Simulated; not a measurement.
# InP (F-43m) under biaxial strain in the (001) plane, part 3 of 3

Wanted: the shifts of the zone-centre modes of InP (F-43m) with strain.

DFT LDA, scalar-relativistic, plane waves, PAW; PAW set soft_1.

So far, highest optical mode at the zone centre (no LO-TO term) (cm⁻¹): step 4 (zone-centre response at rest) 304; step 6 (occupations Gaussian, smearing width 0.02 eV, strain 4 %) 291.

The database entry behind the starting cell differs from later determinations by our own check (0.1 to 0.3 % short, probably kX units), so it need not match the best structure at ambient conditions.

In doubt: the program warns that the response may not be converged on this k-mesh (step 8), which bears on the force constants and all frequencies.

## 8. Modes of this member: biaxial strain of -4 % in the (001) plane

The zone-centre modes follow for biaxial strain of -4 % in the (001) plane, with the response to a field.

File input.yaml:

```yaml
crystal:
  lattice:
    - [0.0, 2.7969510039, 3.0408762019]
    - [2.7969510039, 0.0, 3.0408762019]
    - [2.7969510039, 2.7969510039, 0.0]
  atoms:
    - { symbol: P, position: [0.75, 0.75, 0.75] }
    - { symbol: In, position: [0.0, 0.0, 0.0] }
kpoints:
  mp_grid: { grid: [20, 20, 20] }
hamiltonian:
  xc: lda
  pseudopotentials: { kind: paw, paw: { folder: soft_1 }, xc_functional: pbe }
scf:
  occupations: { method: fixed }
output:
  eigenvalues: true
phonons:
  method: dfpt
  dielectric: true
  rigid_motions: translations
```

Launch:

```
> dft run input.yaml --threads 4 --pin off --max-ram 10240MiB --backend cpu --events-out ev --progress --plain --runs-dir out
```

Numbers of over 12 decimals in the logs are rounded to 6 here.

The log of the run:

```text
[...]
Crystal: 2 atoms, lattice volume = 47.577 Å³
Basis set: ecut = 420 eV, 927 PW (Γ), exchange–correlation on 60×60×60 points (8 copies of the dense FFT grid, shifted against one another)
Bands: 13, of which v1, the nominal top of the filled ones, is band 9 counted from 1 (8 counted from 0)
Symmetry: 8 space group operations
k-points: 4004 of 8000 (irreducible under 1 space group operation, time reversal used)
[...]
optical modes at Γ + LO–TO along q̂ = [1.0000, 0.0000, 0.0000]:
      ω (cm⁻¹)  modes    IR ((D/Å)²/amu)
[...]
optical modes at Γ + LO–TO along q̂ = [0.0000, 1.0000, 0.0000]:
      ω (cm⁻¹)  modes    IR ((D/Å)²/amu)
[...]
326.34      1             6.5631
        342.85      1             5.1333
  optical modes at Γ + LO–TO along q̂ = [0.0000, 0.0000, 1.0000]:
      ω (cm⁻¹)  modes    IR ((D/Å)²/amu)
        311.71      2            10.2666
        363.01      1             6.5631
[key lines of the parts left out:]
SCF converged after 8 iterations
Free energy (F): -6183.554721 eV
Fermi energy:    7.668470 eV
```

Wall time 9.1 min (4 threads of Arm Neoverse V2, shared host); peak memory 7.4 GiB.

This step gave:

* sum-rule residual before enforcement: 1.34e-4 eV/Å²
* miss of the charge sum rule: 7.62e-4 e
* estimated error of the dielectric tensor: 0.03411
* estimated error of the Born charges: 0.01476 e
* highest optical mode at the zone centre (no LO-TO term): 326.3 cm⁻¹
* lowest optical zone-centre mode: 311.7 cm⁻¹
* mean high-frequency dielectric constant: 11.40
* largest Born charge (third of the trace): -2.431 e
* mean static dielectric constant: 13.90
* top of the zone-centre spectrum with the field: 363.0 cm⁻¹

Without the LO-TO term. Patterns of degenerate modes are one choice out of their space. The modes at Γ (shares of kinetic energy by element, %):

| mode | frequency (cm⁻¹) | symmetry | P % | In % |
| --- | --- | --- | --- | --- |
| 1 | 0.0 | acoustic | 21 | 79 |
| 2 | 0.0 | acoustic | 21 | 79 |
| 3 | 0.0 | acoustic | 21 | 79 |
| 4 | 311.7 | E | 79 | 21 |
| 5 | 311.7 | E | 79 | 21 |
| 6 | 326.3 | B2 | 79 | 21 |

Transverse modes. Lines of the infrared spectrum (strongest = 100):

| position (cm⁻¹) | label | relative intensity |
| --- | --- | --- |
| 312 | E | 100 |
| 326 | B2 | 64 |

Without the LO-TO term the lowest optical mode is real, 312 cm⁻¹, and the highest lies at 326.3 cm⁻¹.

The log warns of the k mesh: “the force constants stand on the 20×20×20 k-mesh, whose period is 10.85 times the interband length at k = (0.0000, 0.0000, 0.0000), direct gap 0.593 eV, under 14: take them and everything formed from them as unconverged”. So the frequencies of this run count as unconverged too.

## 9. The series together

The members are set side by side, also those not shown above.

Stress is positive in compression; energies are extrapolated to zero smearing, and E0 is that at rest; the axis is the normal of the plane; the edges not held and the atoms are relaxed in each cell. State of the crystal along the series:

| strain (%) | in-plane stress (GPa) | free strain along [001] (%) | E - E0 (meV/atom) | gap on mesh (eV) | ε∞ along the axis | ε∞ across the axis, mean | ε0 along the axis | ε0 across the axis, mean | largest Born charge in size, a third of the trace (e) | top mode with the field, highest of q along x, y and z (cm⁻¹) |
| --- | --- | --- | --- | --- | --- | --- | --- | --- | --- | --- |
| -4 | 4.225 | 4.372 | 25.09 | 0.5928 | 11.64 | 11.29 | 14.4 | 13.66 | 2.431 | 363 |
| -3 | 3.073 | 3.299 | 13.82 | 0.5959 | 11.55 | 11.31 | 14.29 | 13.74 | 2.436 | 356.5 |
| -2 | 1.984 | 2.219 | 6.013 | 0.5931 | 11.51 | 11.38 | 14.24 | 13.88 | 2.443 | 349.9 |
| -1 | 0.9627 | 1.116 | 1.472 | 0.5863 | 11.54 | 11.49 | 14.25 | 14.08 | 2.453 | 343.4 |
| 0 | -2.90e-4 | 0 | 0 | 0.575 | 11.64 | 11.64 | 14.33 | 14.33 | 2.464 | 336.8 |
| 1 | -0.9064 | -1.133 | 1.41 | 0.4609 | 11.85 | 11.84 | 14.52 | 14.64 | 2.479 | 334.7 |
| 2 | -1.756 | -2.288 | 5.519 | 0.351 | 12.21 | 12.08 | 14.86 | 15.02 | 2.496 | 332.3 |
| 3 | -2.552 | -3.467 | 12.15 | 0.2452 | 12.85 | 12.38 | 15.48 | 15.48 | 2.516 | 329.7 |
| 4 | -3.298 | -4.673 | 21.12 | 0.1433 | - | - | - | - | - | - |

Without the LO-TO term; optical modes are counted from below at rest and tracked from member to member by their patterns, and modes that stay within 0.3 cm⁻¹ of each other stand once; labels, where given, are those at rest; the edges not held and the atoms are relaxed in each cell. Optical modes along the series:

| strain (%) | optical mode 1 T2, singlet (cm⁻¹) | optical mode 2 T2, doublet (cm⁻¹) |
| --- | --- | --- |
| -4 | 326.3 | 311.7 |
| -3 | 320.4 | 310.1 |
| -2 | 314.7 | 308.2 |
| -1 | 309.1 | 306 |
| 0 | 303.6 | 303.6 |
| 1 | 298.3 | 300.9 |
| 2 | 293.1 | 298 |
| 3 | 288.1 | 294.9 |
| 4 | 283.1 | 291.5 |

Value and slope at zero strain of a cubic (a lower polynomial where under five rows exist) through the rows within 2 % of rest. Slopes at rest:

| mode | frequency (cm⁻¹) | shift per percent of strain (cm⁻¹) | shift per GPa of compressive stress (cm⁻¹) |
| --- | --- | --- | --- |
| optical mode 1 T2, singlet | 303.6 | -5.4 | 5.78 |
| optical mode 2 T2, doublet | 303.6 | -2.55 | 2.73 |

## 10. Summary of results

```yaml
members: 9
highest_optical_mode_at_the_zone_centre_no_lo_to_term_at_rest: 303.6 cm⁻¹
biaxial_modulus_in_the_001_plane: 93.4 GPa
optical_mode_1_t2_singlet_shift_per_percent: -5.40 cm⁻¹
optical_mode_2_t2_doublet_shift_per_percent: -2.55 cm⁻¹
```

The stress changes by 0.93 GPa for each percent, a biaxial modulus of 93 GPa in the (001) plane. For each percent the free edge responds with -1.12 %. The strain lowers the symmetry: the level at 303.6 cm⁻¹ splits, into 326.3 and 311.7 cm⁻¹ at -4 %. The fastest shift in the table of slopes is -5.4 cm⁻¹ for each percent (optical mode 1 T2, singlet), or 5.8 cm⁻¹ for each GPa of compressive stress. For small strain, the measured shift of a line that Raman or infrared light can see, divided by its slope, estimates the stress, if the state of stress is of this kind. For infrared-active modes these slopes hold for the transverse lines; longitudinal ones carry the field and shift otherwise. The gap on the mesh falls to 0.14 eV within the series; members under 0.15 eV ran without the field response. With the field response the log warns that the k mesh is coarse for the force constants too, so the frequencies are to be taken as unconverged. These are harmonic frequencies at zero temperature: anharmonic shifts, linewidths and thermal expansion are left out. The PAW files were made for PBE; the program adapts parts of them to the functional of the run, but their partial waves stay those of PBE, an approximation that was not tested in this session. Only the zone centre was solved, so an instability at another wavevector cannot show here.

[Logs are printed without paths, hosts, clocks, repeated set-up lines and the standing remarks that a program may print on its own settings, such as how far it seeks lower states.]

[Hosts, paths, dates, database ids (printed as entryN), source tags and the programs' standing remarks are cut or masked in the printed files.]
